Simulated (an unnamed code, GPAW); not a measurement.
**ZrCl (model structure): what the settings do to the optical spectrum**

How far do the settings move the optical read-outs of ZrCl (model structure)? The structure is a model built here, which may or may not match a known phase. The cell is first relaxed with the unnamed code.

Main program and level: GPAW 26.7.0; DFT, PBE, plane-wave PAW (GPAW data sets), scalar-relativistic, RPA, optical limit.

Most raw output is cut from this account.

### Step 1. The starting structure

The cell holds 4 atoms: 2 Zr and 2 Cl. Its edges and angles: a = 3.265 Å, b = 3.265 Å, c = 35.786 Å, α = 90.0°, β = 90.0°, γ = 120.0°. All Br replaced by Cl in a single layer of ZrBr. Vacuum lies along c. The height across the vacuum is the one that the program set for its solve, not the one typed.

### Step 2. Relaxation

The structure was built or cut out here, so it is relaxed before any spectrum is computed.

This step: DFT, PBE, plane-wave PAW, default files, scalar-relativistic, relaxation (unnamed code).

File input.yaml:

```yaml
crystal:
  lattice:
    - [3.264688604, 5.8e-09, 0.0]
    - [-1.632344307, 2.8273032636, 0.0]
    - [0.0, 0.0, 22.34130055]
  atoms:
    - { symbol: Zr, position: [0.0, 0.0, 0.55217765] }
    - { symbol: Zr, position: [0.3333333333, 0.6666666667, 0.44782235] }
    - { symbol: Cl, position: [0.0, 0.0, 0.36587472] }
    - { symbol: Cl, position: [0.3333333333, 0.6666666667, 0.63412528] }
  periodic: [true, true, false]
kpoints:
  mp_grid: { grid: [8, 8, 1] }
scf:
  occupations: { method: fermi_dirac, width: 0.05 }
hamiltonian:
  xc: pbe
output:
  forces: true
  stress: true
relax:
  f_tol: 0.02
  max_steps: 50
  cell: {}
```

Launch:

```bash
> dft run input.yaml --threads 1 --pin off --max-ram 4096MiB --backend cpu --events-out ev --progress --plain --runs-dir out
```

The job ended after 23 s (1 thread of Arm Neoverse V2, shared host; peak memory 0.5 GiB).

With the open boundary the program solves in a cell lengthened to 35.8 Å along the normal; volumes below are of that cell.

Step by step:

```csv
step,energy less that of the first step (eV),largest force component (eV/Å),volume (Å³)
1,0.0000,1.5335,330.32
2,-0.0798,1.3734,340.11
3,-0.2170,0.1806,345.29
4,-0.2211,0.0198,349.06
5,-0.2214,0.0080,348.14
6*,-0.2218,0.0078,348.14
```

Relaxation steps marked * repeat the geometry before them on a plane-wave basis chosen anew for their cell, so energy and pressure can jump there.

The run keeps the 12 symmetry operations that it works with, so distortions that break them were not tested.

```csv
cell as run,before,after,change
a (Å),3.265,3.352,+2.7 %
b (Å),3.265,3.352,+2.7 %
```

The atoms that moved most (Å, along periodic axes as changes of fractional coordinates times the final cell, across vacuum about the mean position):

```csv
atom,dx,dy,dz,length
Zr2,0.000,0.000,-0.092,0.092
Zr1,0.000,0.000,0.092,0.092
Cl4,0.000,0.000,0.060,0.060
Cl3,0.000,0.000,-0.060,0.060
```

The relaxed structure:

```
Zr Cl
1.0
     3.35161    0.00000    0.00000
    -1.67580    2.90258    0.00000
     0.00000    0.00000   35.78613
Zr Cl
2 2
Direct
  0.00000 0.00000 0.34729
  0.33333 0.66667 0.27701
  0.00000 0.00000 0.22673
  0.33333 0.66667 0.39757
```

The relaxation ends with a largest force component of 0.0078 eV/Å.

### Step 3. Ground state

First the ground state: is it a metal or has it a gap?

This step: DFT, PBE, plane-wave PAW (GPAW data sets), scalar-relativistic, ground state (GPAW 26.7.0).

The cell differs from the one that the last finished run ended in (c 35.786 → 22.341 Å).

File gs.py:

```python
from ase import Atoms
from ase.dft.bandgap import bandgap
from gpaw import GPAW, PW, FermiDirac

atoms = Atoms(['Zr', 'Zr', 'Cl', 'Cl'],
              cell=[[3.351605216718, 0.000000005923, 0.000000000000],
                    [-1.675802613489, 2.902575258173, 0.000000000000],
                    [0.000000000000, 0.000000000000, 22.341300550000]],
              scaled_positions=[[1.000000000000, 1.000000000000, 0.556281932600],
                                [0.333333333333, 0.666666666667, 0.443718067400],
                                [1.000000000000, 1.000000000000, 0.363182064100],
                                [0.333333333333, 0.666666666667, 0.636817935900]],
              pbc=[True, True, False])
atoms.calc = GPAW(mode=PW(450), xc='PBE', kpts={'size': (8, 8, 1), 'gamma': True},
                  occupations=FermiDirac(0.05), maxiter=150, txt='gs.txt')
print('energy (eV)', atoms.get_potential_energy())
print('Fermi level (eV)', atoms.calc.get_fermi_level())
print('valence electrons', atoms.calc.get_number_of_electrons())
print('gap (eV)', bandgap(atoms.calc, output=None)[0])
print('direct gap (eV)', bandgap(atoms.calc, direct=True, output=None)[0])
atoms.calc.write('gs.gpw')
```

Launch:

```bash
> OMP_NUM_THREADS=1 python gs.py
```

Read-outs, printed or worked out from the files:

```
energy       : -23.35 eV
Fermi energy : 0.4010 eV
electrons    : 38
```

There are states at the Fermi level within the smearing, so the occupations stay smeared and the carriers get a Drude term.

### Step 4. Bands for the response

At the fixed density, many empty bands are solved on the mesh of the response, since the spectrum sums over them.

This step: DFT, PBE, plane-wave PAW (GPAW data sets), scalar-relativistic, bands at fixed density (GPAW 26.7.0).

File nscf.py:

```python
from ase.dft.bandgap import bandgap
from gpaw import GPAW, FermiDirac

calc = GPAW('gs.gpw').fixed_density(kpts={'size': (30, 30, 1), 'gamma': True}, nbands=66, convergence={'bands': 60},
                                    occupations=FermiDirac(0.05), txt='nscf.txt')
print('gap (eV)', bandgap(calc, output=None)[0])
print('direct gap (eV)', bandgap(calc, direct=True, output=None)[0])
print('top band over the Fermi level (eV)', min(calc.get_eigenvalues(kpt=k)[59] for k in range(len(calc.get_ibz_k_points()))) - calc.get_fermi_level())
calc.write('full.gpw', mode='all')
```

Launch:

```bash
> OMP_NUM_THREADS=1 python nscf.py
```

### Step 5. Dielectric function, RPA

Local fields let the induced charge screen the field inside the cell, which as a rule lowers ε, most along directions where the density is uneven.

This step: DFT, PBE, plane-wave PAW (GPAW data sets), scalar-relativistic, RPA, optical limit (GPAW 26.7.0).

File df.py:

```python
from gpaw.response.df import DielectricFunction

df = DielectricFunction('full.gpw', frequencies={'type': 'nonlinear', 'domega0': 0.03, 'omega2': 8},
                        ecut=50,
                        eta=0.05,
                        nbands=60,
                        truncation='2D',
                        rate=0.05,
                        txt='df.txt')
for direction in ['x', 'z']:
    df.get_polarizability(xc='RPA', direction=direction, filename=f'df_{direction}.csv')
```

Launch:

```bash
> OMP_NUM_THREADS=1 python df.py
```

The absorbance of the free sheet, E ∥ x has structure finer than the step of the table below, so its rows give means over 0.5 eV, whole bins alone (the curve runs from 0.305 to 15.0 eV). Peaks (eV: height): 1.84: 14.3, 4.47: 14.5, 5.61: 13.7, 7.55: 14.2, 7.97: 15.4, 8.83: 12.9, 11.87: 13.0.

Sum at mesh points, not converged in k. Table of absorbance of the free sheet, E ∥ x by photon energy; means over each step:

photon energy (eV), absorbance of the free sheet, E ∥ x (%) and a bar from the least value:
```
      1.0        8.5 #############
      1.5        9.5 #################
      2.0       11.1 ######################
      2.5        6.3 #####
      3.0        5.6 ###
      3.5        4.8 
      4.0       10.1 ###################
      4.5       12.9 #############################
      5.0       11.2 #######################
      5.5       12.9 #############################
      6.0        6.4 ######
      6.5        5.0 #
      7.0        8.3 #############
      7.5       13.1 ##############################
      8.0       13.2 ##############################
      8.5       10.8 #####################
      9.0       12.2 ##########################
      9.5       10.2 ###################
     10.0       10.5 ####################
     10.5        8.3 #############
     11.0        8.0 ###########
     11.5        9.2 ################
     12.0       10.7 #####################
     12.5        8.6 ##############
     13.0        7.9 ###########
     13.5        8.8 ##############
     14.0        8.5 #############
     14.5        8.1 ############
```

### Step 6. Fewer bands

Transitions reach only as high as the empty bands summed, and the bands left out also lower the static response.

Edit df.py of step 5 so:

```diff
@@ -5,3 +5,3 @@
                         eta=0.05,
-                        nbands=60,
+                        nbands=32,
                         truncation='2D',
@@ -9,3 +9,3 @@
                         txt='df.txt')
-for direction in ['x', 'z']:
+for direction in ['x']:
     df.get_polarizability(xc='RPA', direction=direction, filename=f'df_{direction}.csv')
```

Launch:

```bash
> OMP_NUM_THREADS=1 python df.py
```

The runs together. The absorbance of the free sheet by photon energy; read off at these points:

```csv
photon energy (eV),base run (%),fewer bands (%)
0.50,3.39,3.39
1.00,9.75,9.76
1.50,9.89,9.88
1.84,14.3,14.3
2.00,10.7,10.7
2.50,5.59,5.64
3.00,5.77,5.77
3.50,4.21,4.14
4.00,9.57,9.47
4.50,14.3,14.4
5.00,10.9,11.1
5.50,12.8,13.1
5.61,13.6,-
6.00,5.82,-
6.50,5.39,-
7.00,8.82,-
7.50,14.0,-
8.00,15.0,-
8.50,11.1,-
9.00,12.5,-
9.50,9.94,-
10.00,11.3,-
10.50,8.50,-
11.00,8.13,-
11.50,8.98,-
12.00,10.8,-
12.50,8.86,-
13.00,7.98,-
13.50,8.76,-
14.00,8.85,-
14.50,7.91,-
```

The most distinct maxima of the absorbance of the free sheet (base run) lie at 1.84, 4.47, 5.61, 7.55 and 7.97 eV, the highest at 7.97 eV.

### Step 7. Carrier damping, 0.01 eV

The carriers' scattering rate is a typed number in the Drude term.

Edit df.py of step 6 so:

```diff
@@ -5,5 +5,5 @@
                         eta=0.05,
-                        nbands=32,
+                        nbands=60,
                         truncation='2D',
-                        rate=0.05,
+                        rate=0.01,
                         txt='df.txt')
```

Launch:

```bash
> OMP_NUM_THREADS=1 python df.py
```

The absorbance of the free sheet has structure finer than the step of the table below, so its rows give means over 0.5 eV, whole bins alone (the curve runs from 0.305 to 15.0 eV). Peaks (eV: height): base run 1.84: 14.3, 4.47: 14.5, 5.61: 13.7, 7.55: 14.2, 7.97: 15.4, 8.83: 12.9, 11.87: 13.0; carrier damping, 0.01 eV 1.84: 14.2, 4.47: 14.5, 5.61: 13.7, 7.55: 14.2, 7.97: 15.4, 8.83: 12.9, 11.87: 13.0.

The runs together. The absorbance of the free sheet by photon energy; means over each step:

```csv
photon energy (eV),base run (%),"carrier damping, 0.01 eV (%)"
1.0,8.53,8.29
1.5,9.50,9.41
2.0,11.1,11.0
2.5,6.32,6.28
3.0,5.61,5.58
3.5,4.79,4.77
4.0,10.1,10.1
4.5,12.9,12.9
5.0,11.2,11.2
5.5,12.9,12.9
6.0,6.42,6.42
6.5,5.01,5.01
7.0,8.34,8.34
7.5,13.1,13.1
8.0,13.2,13.2
8.5,10.8,10.8
9.0,12.2,12.2
9.5,10.2,10.2
10.0,10.5,10.5
10.5,8.33,8.33
11.0,7.97,7.97
11.5,9.18,9.18
12.0,10.7,10.7
12.5,8.58,8.58
13.0,7.91,7.90
13.5,8.77,8.77
14.0,8.49,8.49
14.5,8.09,8.09
```

### Step 8. A changed input

In this try the input is made faulty on purpose, to show what that does.

Edit df.py of step 7 so:

```diff
@@ -4,6 +4,6 @@
                         ecut=50,
-                        eta=0.05,
+                        eta=2.0,
                         nbands=60,
                         truncation='2D',
-                        rate=0.01,
+                        rate=0.05,
                         txt='df.txt')
```

Launch:

```bash
> OMP_NUM_THREADS=1 python df.py
```

The run finished. A setting was moved off its sound value on purpose, so it serves as a test and not as the result.

The fault put into the input: a broadening of electronvolts.

The base run's input doesn't have this fault.

The absorbance of the free sheet has structure finer than the step of the table below, so its rows give means over 0.5 eV, whole bins alone (the curve runs from 0.305 to 15.0 eV). Peaks (eV: height): sound run 1.84: 14.3, 4.47: 14.5, 5.61: 13.7, 7.55: 14.2, 7.97: 15.4, 8.83: 12.9, 11.87: 13.0; this run 8.96: 9.43.

The runs together. Table of absorbance of the free sheet by photon energy; means over each step:

```csv
photon energy (eV),sound run (%),this run (%)
1.0,8.53,1.74
1.5,9.50,2.78
2.0,11.1,3.87
2.5,6.32,4.78
3.0,5.61,5.52
3.5,4.79,6.18
4.0,10.1,6.80
4.5,12.9,7.36
5.0,11.2,7.81
5.5,12.9,8.11
6.0,6.42,8.31
6.5,5.01,8.51
7.0,8.34,8.75
7.5,13.1,9.01
8.0,13.2,9.24
8.5,10.8,9.38
9.0,12.2,9.42
9.5,10.2,9.38
10.0,10.5,9.28
10.5,8.33,9.15
11.0,7.97,9.04
11.5,9.18,8.93
12.0,10.7,8.84
12.5,8.58,8.73
13.0,7.91,8.61
13.5,8.77,8.50
14.0,8.49,8.40
14.5,8.09,8.28
```

### Step 9. Tetrahedron sum

Another way to do the sum over the zone.

Edit df.py of step 8 so:

```diff
@@ -4,5 +4,6 @@
                         ecut=50,
-                        eta=2.0,
+                        eta=0.05,
                         nbands=60,
                         truncation='2D',
+                        integrationmode='tetrahedron integration',
                         rate=0.05,
```

Launch:

```bash
> OMP_NUM_THREADS=1 python df.py
```

The tetrahedron sum gives smoother curves; where it departs from the point sum, at least one of the two isn't converged on this mesh.

The absorbance of the free sheet has structure finer than the step of the table below, so its rows give means over 0.5 eV, whole bins alone (the curve runs from 0.305 to 15.0 eV). Peaks (eV: height): base run 1.84: 14.3, 4.47: 14.5, 5.61: 13.7, 7.55: 14.2, 7.97: 15.4, 8.83: 12.9, 11.87: 13.0; tetrahedron sum 1.84: 14.5, 4.47: 14.3, 5.56: 13.2, 7.50: 14.3, 7.97: 15.3, 8.89: 13.4, 11.87: 12.5.

The runs together. Absorbance of the free sheet against photon energy; means over each step:

```csv
photon energy (eV),base run (%),tetrahedron sum (%)
1.0,8.53,8.51
1.5,9.50,9.54
2.0,11.1,11.3
2.5,6.32,6.36
3.0,5.61,5.58
3.5,4.79,4.77
4.0,10.1,10.2
4.5,12.9,12.9
5.0,11.2,11.1
5.5,12.9,12.7
6.0,6.42,6.50
6.5,5.01,5.04
7.0,8.34,8.01
7.5,13.1,13.0
8.0,13.2,13.2
8.5,10.8,11.0
9.0,12.2,12.3
9.5,10.2,10.2
10.0,10.5,10.8
10.5,8.33,8.71
11.0,7.97,8.26
11.5,9.18,9.09
12.0,10.7,10.5
12.5,8.58,8.50
13.0,7.91,8.00
13.5,8.77,8.39
14.0,8.49,8.33
14.5,8.09,7.95
```

### Step 10. Outcome

In words: The carriers' damping of 0.05 eV is typed, not computed; it shapes the response at the lowest energies. The run has no spin polarisation; magnetic order or correlation, untested here, could change the spectrum. GPAW gives the polarisability directly, with the Coulomb interaction cut off across the sheet. In this version of GPAW the matrix elements of the optical limit are incomplete, which can lower ε − 1 by up to a tenth where first-row anions or d states rule, and shift it by more in d metals. GPAW's carrier term has the form −ωp²/(ω + i·rate)², which damps like twice the rate and fails at low energy, so the curves leave the lowest energies out. In the base run the sum runs over mesh points 0.07 Å⁻¹ apart with no interpolation, so peaks are partly noise of the mesh, and the Drude plasma energy, a sum over the Fermi surface, isn't converged.

[Machine, clock and banner lines and Python warnings are left out of the logs.]

[Logs are printed without paths, hosts, clocks, repeated set-up lines and the standing remarks that a program may print on its own settings, such as how far it seeks lower states.]

[Hosts, paths, dates, database ids (printed as entryN), source tags and the programs' standing remarks are cut or masked in the printed files.]
